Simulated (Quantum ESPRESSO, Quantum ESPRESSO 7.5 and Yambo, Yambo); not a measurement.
# InP (F-43m): Bethe-Salpeter spectra with Yambo

Wanted: excitons and ε₂ of InP (F-43m), with cost.

Method: PBE and many-body steps on it, plane waves, in Quantum ESPRESSO 7.5 and Yambo 5.3.0.

### Step 1. The structure

Symmetry: F-43m, No. 216, cubic system. The conventional cell has a = 5.869 Å, b = 5.869 Å, c = 5.869 Å, α = 90.00°, β = 90.00°, γ = 90.00°. Nearest to In lie 4 P at 2.54 Å. Nearest to P lie 4 In at 2.54 Å. Farther neighbours are not listed.

The cell and positions come from the Crystallography Open Database and are kept as given unless a step says otherwise.

### Step 2. Empty states on the mesh, 4×4×4 mesh, 223 bands

This step: Quantum ESPRESSO 7.5; DFT, PBE, plane waves, norm-conserving pseudopotentials.

The sums over transitions need many empty states on a uniform mesh; this step solves for them.

pw.in reads:

```
&control
  calculation = 'nscf'
  prefix = 'x'
  outdir = 'o'
  pseudo_dir = 'pseudo'
/
&system
  ibrav = 0
  nat = 2
  ntyp = 2
  ecutwfc = 80.0
  nbnd = 223
  force_symmorphic = .true.
/
&electrons
  conv_thr = 1e-9
  electron_maxstep = 80
  diago_full_acc = .true.
  diago_thr_init = 5e-6
/
ATOMIC_SPECIES
  In 114.82 In.upf
  P 30.974 P.upf
CELL_PARAMETERS angstrom
  -0.0000000000 2.9343500000 2.9343500000
  2.9343500000 -0.0000000000 2.9343500000
  2.9343500000 2.9343500000 -0.0000000000
ATOMIC_POSITIONS crystal
  In 0.0000000000 0.0000000000 0.0000000000
  P 0.2500000000 0.2500000000 0.2500000000
K_POINTS automatic
  4 4 4 0 0 0
```

On the command line:

```sh
$ OMP_NUM_THREADS=1 mpirun -n 8 pw.x -nk 4 -in pw.in > pw.out
```

Log:

```text
Program PWSCF v.7.5 starts

     This program is part of the open-source Quantum ESPRESSO suite
     for quantum simulation of materials; please cite
         "P. Giannozzi et al., J. Phys.:Condens. Matter 21 395502 (2009);
         "P. Giannozzi et al., J. Phys.:Condens. Matter 29 465901 (2017);
         "P. Giannozzi et al., J. Chem. Phys. 152 154105 (2020);
     in publications or presentations arising from this work. More details at

     Atomic positions and unit cell read from directory:
     o/x.save/

     Message from routine setup:
[...]
64.4159  66.7542  66.7542  66.8024  67.0517  67.0517  68.1622  68.8442
     [... 16 further rows ...]
   141.3483 141.5629 142.6079 143.1072 143.1072 143.9625 143.9625 144.2150
   144.8075 144.8075 147.6443 147.6443 147.7350 148.0223 148.3260

          k = 0.3536 0.0000 0.0000 (  4088 PWs)   bands (ev):

     [... further k-points ...]

     highest occupied, lowest unoccupied level (ev):     8.2604    8.9469

     XML data file, pseudopotentials, collected wavefunctions

=------------------------------------------------------------------------------=
   JOB DONE.
=------------------------------------------------------------------------------=
```

Run time: 6.8 s. Hardware: 8 MPI ranks of Intel Xeon 6975P-C (Granite Rapids), shared host; peak memory 0.79 GiB; 52 s of CPU time.

This step gave:

```yaml
gap: 0.6864 eV
k_of_the_valence_top: 0, 0, 0
k_of_the_conduction_bottom: 0, 0, 0
least_direct_gap: 0.6864 eV
k_points_computed: 8
lowest_point_of_the_top_converged_band_above_the_valence_top: 139.4918 eV
```

On this mesh the gap is 0.686 eV.

The density comes from a self-consistent run that is not shown.

### Step 3. Conversion and set-up

This step: Yambo 5.3.0; conversion and set-up on PBE, plane waves, norm-conserving pseudopotentials.

The states are converted to the many-body program's format and the q mesh is built.

On the command line:

```sh
$ (cd o/x.save; p2y > p2y.log; mv SAVE ../..); yambo > setup.log
```

Log:

```text
 Yambo, version 5.3.0

 [02] CORE Variables Setup
 =========================

  [02.01] Unit cells
  ==================

  Cell kind             :  FCC
  Atoms in the cell     :  In  P
  number of In atoms    :  1
  number of P  atoms    :  1

  List of atomic masses
  Mass of In    :  114.8200
  Mass of P     :  30.97400

  List of atomic coordinates    : [cc]
  In1       :  0.000000  0.000000  0.000000  order 1
  P1       :  2.772559  2.772559  2.772559  order 2

  Alat factors          :  5.545118  5.545118  5.545118 [a.u.]
  Direct lattice volume :  341.0062 [a.u.]
[...]
==========================================

 IBZ Q-points                                      :   8
 BZ  Q-points                                      :   64

 K/Q-points units:
 rlu = crystal or reduced units; cc = cartesian coordinates; iku = interal k-units

 Q [1]          [rlu]:  0.000000  0.000000  0.000000
 Q [2]          [rlu]:  0.92257E-17  0.92257E-17  0.25000
 Q [3]          [rlu]: -0.18451E-16 -0.18451E-16 -0.50000
[...]
Q [7]          [rlu]: -0.40653E-17 -0.50000     -0.50000
 Q [8]          [rlu]:  0.250000 -0.500000 -0.250000

  [03.01] X indexes
  =================

   [03.01.01] Sigma indexes
   ========================

 [06] Game Over & Game summary
```

### Step 4. Screening and self-energy, 4×4×4 mesh, 223 bands, screening to 210.9 eV

Now the one-shot GW correction: screening in the RPA, then the self-energy of the levels asked for.

This step: G0W0 on PBE, plane waves, norm-conserving pseudopotentials.

gw1.in reads:

```
HF_and_locXC
gw0
dyson
ppa
em1d
rim_cut
RandQpts= 1000000
RandGvec= 1 RL
EXXRLvcs= 80 Ry
VXCRLvcs= 320 Ry
Chimod= "HARTREE"
% BndsRnXp
 1 | 223 |
%
NGsBlkXp= 15.5 Ry
% LongDrXp
 1 | 1 | 1 |
%
% GbndRnge
 1 | 223 |
%
DysSolver= "n"
ExtendOut
PPAPntXp= 27.21138 eV
% QPkrange
 1 | 1 | 12 | 15 |
%
```

On the command line:

```sh
$ OMP_NUM_THREADS=1 mpirun -n 8 yambo -F gw1.in -J gw1 -C gw1 > gw1.log
```

Log:

```text
 Yambo, version 5.3.0

 [02] CORE Variables Setup
 =========================

  [... cell, symmetries and grids as in the set-up ...]

  [02.05] Energies & Occupations
  ==============================

  [X] === General ===
  [X] Electronic Temperature                        :  0.000000  0.000000 [eV K]
  [X] Bosonic    Temperature                        :  0.000000  0.000000 [eV K]
  [X] Finite Temperature mode                       : no
  [X] El. density                                   :  0.51453E+24 [cm-3]
[...]
Sx RL components                                 :   4279

   QP @ state[ 1 ] K range                          :  1  1
   QP @ state[ 1 ] b range                          :  12  15
   GF energies kind                                 : Perdew, Burke & Ernzerhof(X)+Perdew, Burke & Ernzerhof(C)
   GF WF`s kind                                     : Perdew, Burke & Ernzerhof(X)+Perdew, Burke & Ernzerhof(C)
   Xs energies kind                                 : Perdew, Burke & Ernzerhof(X)+Perdew, Burke & Ernzerhof(C)
   Xs WF`s kind                                     : Perdew, Burke & Ernzerhof(X)+Perdew, Burke & Ernzerhof(C)

 [11] Game Over & Game summary
```

This step gave:

```
G0W0 gap on the points computed              : 1.383 eV
starting gap on the mesh                     : 0.6864 eV
k of the valence top                         : 0, 0, 0
k of the conduction bottom                   : 0, 0, 0
least direct G0W0 gap on the computed points : 1.383 eV
```

The gap on the mesh goes from 0.69 eV to 1.38 eV, a correction of +0.70 eV.

The gap opens by 0.696 eV; the next steps shift the empty bands rigidly by 0.696 eV.

### Step 5. Excitons

Light makes an electron and a hole together. The Bethe-Salpeter equation adds their screened attraction and their exchange, in a window of bands around the gap.

This step: Bethe-Salpeter equation on PBE with a scissors shift, plane waves, norm-conserving pseudopotentials.

bse3.in reads:

```
optics
bss
bse
em1s
dipoles
rim_cut
RandQpts= 1000000
RandGvec= 1 RL
Chimod= "HARTREE"
BSKmod= "SEX"
BSEmod= "resonant"
BSSmod= "d"
BSENGexx= 30 Ry
BSENGBlk= 6 Ry
% BSEQptR
 1 | 1 |
%
% BSEBands
 11 | 20 |
%
% BEnRange
 0 | 6 | eV
%
% BDmRange
 0.1 | 0.1 | eV
%
BEnSteps= 121
% BLongDir
 1 | 0 | 0 |
%
% BndsRnXs
 1 | 110 |
%
NGsBlkXs= 6 Ry
% LongDrXs
 1 | 1 | 1 |
%
% KfnQP_E
 0.696 | 1.0 | 1.0 |
%
WRbsWF
```

On the command line:

```sh
$ OMP_NUM_THREADS=1 mpirun -n 8 yambo -F bse3.in -J bse3 -C bse3 > bse3.log
```

Log:

```text
 Yambo, version 5.3.0

 [02] CORE Variables Setup
 =========================

  [... cell, symmetries and grids as in the set-up ...]

  [02.05] Energies & Occupations
  ==============================

  [X] === General ===
  [X] Electronic Temperature                        :  0.000000  0.000000 [eV K]
  [X] Bosonic    Temperature                        :  0.000000  0.000000 [eV K]
  [X] Finite Temperature mode                       : no
  [X] El. density                                   :  0.51453E+24 [cm-3]
  [X] Fermi Level                                   :  8.260446 [eV]

  [X] === Gaps and Widths ===
  [X] Conduction Band Min                           :  0.686429 [eV]
  [X] Valence Band Max                              :  0.000000 [eV]
  [X] Filled Bands                                  :  13
  [X] Empty Bands                                   :   14  223
  [X] Direct Gap                                    :  0.686429 [eV]
  [X] Direct Gap localized at k                     :  1
  [X] Indirect Gap                                  :  0.686429 [eV]
  [X] Indirect Gap between kpts                     :  1  1
  [X] Last valence band width                       :  2.892736 [eV]
  [X] 1st conduction band width                     :  3.606219 [eV]

 [03] Transferred momenta grid and indexing
 ==========================================

 [BZ sampling] Q-grid is User defined and/or read from the database

 IBZ Q-points                                      :   8
 BZ  Q-points                                      :   64

 K/Q-points units:
 rlu = crystal or reduced units; cc = cartesian coordinates; iku = interal k-units

 Q [1]          [rlu]:  0.000000  0.000000  0.000000
 Q [2]          [rlu]:  0.92257E-17  0.92257E-17  0.25000
 Q [3]          [rlu]: -0.18451E-16 -0.18451E-16 -0.50000
 Q [4]          [rlu]:  0.20327E-17  0.25000      0.25000
 Q [5]          [rlu]: -0.25051E-16  0.25000      0.50000
 Q [6]          [rlu]: -0.73963E-16  0.25000     -0.25000
 Q [7]          [rlu]: -0.40653E-17 -0.50000     -0.50000
 Q [8]          [rlu]:  0.250000 -0.500000 -0.250000

  [03.01] X + BSE indexes
  =======================

   [03.01.01] Sigma indexes
   ========================

 [04] Coloumb potential Random Integration (RIM)
 ===============================================

  [04.01] RIM initialization
  ==========================

  * Diagonal components only detected *

  8 x (sBL volume)        :  0.090926 [a.u.]
  sBZ random points       :  1000000
  Points outside the sBZ  :   7987327
  RL volume               :  0.727407 [a.u.]
  Integrated volume       :  0.728561 [a.u.]

  [04.02] RIM integrals
  =====================

  Gamma point sphere radius             :  0.081567 [a.u.]
  Points outside the sphere             :   799513
  [Int_sBZ(q=0) 1/q^2]*(Vol_sBZ)^(-1/3) =:  7.764325
                                 should be <:  7.795600

  Summary of Coulomb integrals for non-metallic bands |Q|[au] RIM/Bare

  Q [1] 0.100000E-4 0.995988 * Q [2] 0.245324 1.066027
  Q [4] 0.283276 1.064776 * Q [6] 0.400612 1.027388
  Q [5] 0.469759 1.020443 * Q [3] 0.490648 1.018189
  Q [7] 0.566551 1.014848 * Q [8] 0.633423 1.011845

 [WARNING] [Xs] User bands 1-110 break level degeneracy

 [WARNING] [BS] User bands 11-20 break level degeneracy

 [05] External/Internal QP corrections
 =====================================

 [QP_apply] Action to be applied: USER defined scissor

  [05.01]  QP corrections report
  ==============================

  [K+QP] === General ===
  [K+QP] Electronic Temperature                     :  0.000000  0.000000 [eV K]
  [K+QP] Bosonic    Temperature                     :  0.000000  0.000000 [eV K]
  [K+QP] Finite Temperature mode                    : no
  [K+QP] El. density                                :  0.51453E+24 [cm-3]
  [K+QP] Fermi Level                                :  0.000000 [eV]

  [K+QP] === Gaps and Widths ===
  [K+QP] Conduction Band Min                        :  1.382429 [eV]
[...]
[K+QP] Empty Bands                                :   14  223
  [K+QP] Direct Gap                                 :  1.382429 [eV]
  [K+QP] Direct Gap localized at k                  :  1
  [K+QP] Indirect Gap                               :  1.382429 [eV]
  [K+QP] Indirect Gap between kpts                  :  1  1
  [K+QP] Last valence band width                    :  2.892736 [eV]
  [K+QP] 1st conduction band width                  :  3.606219 [eV]

  [coarse-grid] Minimum Bare Gap        [ev]:  0.686429
  [coarse-grid] Minimum Gap Correction  [ev]:  0.696000

  Eqp @ K [1]
  -115.0261  -73.5032  -73.5032  -73.5032  -14.1962  -14.1962  -14.1962  -14.0476
   -14.0476     -11.4915    -0.149563E-8 -0.148236E-8   0.00000      1.38243      4.78473      4.78473
    4.78473   9.26916  10.10296  10.10296  11.91476  11.91476  11.91476  14.60202
   22.32544  22.32544  22.32544  24.77257  24.77257  24.77257  25.22485  25.22485
  Eqp @ K [2]
  -115.0261  -73.5033  -73.5032  -73.5032  -14.2570  -14.1733  -14.1733  -14.0449
  -14.04492 -10.81957  -3.43504  -0.55339  -0.55339   2.47866   5.48203   5.48203
[...]
Eqp @ K [3]
[...]
Eqp @ K [4]
[...]
Eqp @ K [5]
[...]
[... 2 further k-points ...]
  Eqp @ K [8]
[...]
-14.03270  -9.05584  -5.58436  -2.93616  -2.89274   4.98865   5.06207   6.25674
    6.90638  10.85067  11.94087  12.73318  12.74697  15.17819  17.38507  18.04839
   18.14978  18.27282  19.20055  19.68189  22.61001  24.59484  24.64579  25.08573

 [06] Dipoles
 ============

  [06.01] Setup: observables and procedures
  =========================================

  [WARNING] [r,Vnl^pseudo] included in position and velocity dipoles.

  [WARNING] In case H contains other non local terms, these are neglected

 [07] Static Dielectric Matrix
 =============================

 [SLK-Inversion]  Pools        :  2
 [SLK-Inversion]  BLACS grid   :  2  2

 [WR./bse3//ndb.em1s]------------------------------------------------------------
  Brillouin Zone Q/K grids (IBZ/BZ)                :    8   64    8   64
  RL vectors                                       :   5029 [WF]
  Coulomb cutoff potential                         : none
  Electronic Temperature                           :  0.000000 [K]
  Bosonic    Temperature                           :  0.000000 [K]
  Static diel. fun.  energies                      : Perdew, Burke & Ernzerhof(X)+Perdew, Burke & Ernzerhof(C)
  wavefunctions                                    : Perdew, Burke & Ernzerhof(X)+Perdew, Burke & Ernzerhof(C)
  Global Gauge                                     : length
  X matrix size                                    :   89
  X band range                                     :    1  110
  X e/h energy range                               : -1.000000 -1.000000 [eV]
  X Time ordering                                  : T
  X Hxc Kernel                                     : HARTREE
  X Drude frequency                                :  0.000000  0.000000
  X poles                                          :  100.0000 [o/o]
  RL vectors in the sum                            :   5029
  [r,Vnl] included                                 : yes
  Field direction                                  :  0.577350E-5  0.577350E-5  0.577350E-5
  BZ energy Double Grid                            : no
  BZ energy DbGd points                            : 0
  BZ Q point size factor                           : -1.000000
  X Optical Averaged directions                    : none

 [08] Bethe Salpeter Equation driver
 ===================================

  [08.01] Bethe Salpeter Equation @q1
  ===================================

   [08.01.01] Transition pre-analysis @q1
   ======================================

   [08.01.02] Transition Groups build-up @q1
   =========================================

   [BSK] Transition groups (total):   32
   [BSK] Size (resonant):  1344
   [BSK]         (total):  1344
   [BSK] N. of matrices :  1

   [08.01.03] Loading Dipoles @q1
   ==============================

   [08.01.04] Independent Particles properties @q1
   ===============================================

   ==========================================================

   [BSE] Exchange components :   965
   [BSE] Correlation components :    89   387

    [08.01.05.01] Screened interaction header I/O
    =============================================

    [08.01.05.02] Main kernel loop
    ==============================

    [08.01.05.03] Wave-Function Phases
    ==================================

    [BSE] WF phases found       :  53.02083 [o/o]

   [08.01.06] BSE solver(s) @q1
   ============================

   [SLK-Digonalization]  Pools        :  2
   [SLK-Digonalization]  BLACS grid   :  2  2

   [08.01.07] Diago Solver @q1
   ===========================

 [11] Game Over & Game summary
```

Numbers from this step:

```
transitions in the window                                      : 1344
direct gap of the transition levels                            : 1.382 eV
lowest state                                                   : 1.338 eV
first strong exciton (over a fiftieth of the strongest listed) : 1.338 eV
binding of the lowest state below the direct gap               : 0.04409 eV
Coulomb term of one mesh cell                                  : 0.06381 eV
```

The binding is 0.69 times the screened Coulomb term of one mesh cell (0.06 eV), so it is not shown settled.

The lowest state lies at 1.338 eV, 0.044 eV under the direct gap.

Lines within 3 meV are set at the lowest of them, and the highest group, which the list may cut short, is left out. Exciton lines, with heights relative to the strongest:

| position (eV) | lines merged | strength, relative |
| --- | --- | --- |
| 1.338 | 3 | 100 |
| 2.899 | 3 | 78 |
| 2.949 | 3 | 0.0 |
| 2.973 | 2 | 0.0 |
| 3.002 | 8 | 0.0 |

The ε₂ has structure finer than the step of the table below, so its rows give means over 0.2 eV, whole bins alone (the curve runs from 0 to 6 eV). Peaks (eV: height): BSE 1.35: 124, 2.90: 98.7, 4.55: 59.1; no electron-hole interaction 1.40: 106, 3.05: 73.5, 4.95: 52.9.

Field along x; broadening 0.1 eV; transition window only. Limits: finite bands, cutoff and mesh; mesh may overstate the screening; no spin-orbit coupling; coarse k mesh; exciton not shown settled in the k mesh. The ε₂ by photon energy; means over each step:

```
photon energy (eV)   BSE  no electron-hole interaction
               0.2  1.16                         0.949
               0.4  1.64                          1.32
               0.6  2.55                          2.00
               0.8  4.62                          3.46
               1.0  11.2                          7.73
               1.2  51.2                          30.3
               1.4  86.2                          83.6
               1.6  18.9                          22.6
               1.8  6.87                          6.93
               2.0  4.27                          3.80
               2.2  3.92                          3.00
               2.4  5.34                          3.29
               2.6  12.1                          5.17
               2.8  55.4                          14.1
               3.0  56.6                          56.5
               3.2  15.2                          40.6
               3.4  5.58                          9.91
               3.6  3.40                          4.34
               3.8  2.97                          3.05
               4.0  3.64                          3.02
               4.2  6.92                          4.24
               4.4  27.1                          10.1
               4.6  49.8                          32.9
               4.8  24.3                          42.4
               5.0  14.5                          44.5
               5.2  5.77                          20.8
               5.4  2.94                          8.89
               5.6  2.25                          4.24
               5.8  3.90                          5.61
```

The program warns that the window of bands cuts a degenerate level, which breaks the symmetry of states and spectrum.

[end of part 1 of 3]

[Paths, hosts, dates, memory and timing lines, banners, echoed tables and standing remarks are left out of the program output.]

[Logs are printed without paths, hosts, clocks, repeated set-up lines and the standing remarks that a program may print on its own settings, such as how far it seeks lower states.]

[Runs of the session that timed out or met a known fault of the program may be left out.]

[Hosts, paths, dates, database ids (printed as entryN), source tags and the programs' standing remarks are cut or masked in the printed files.]
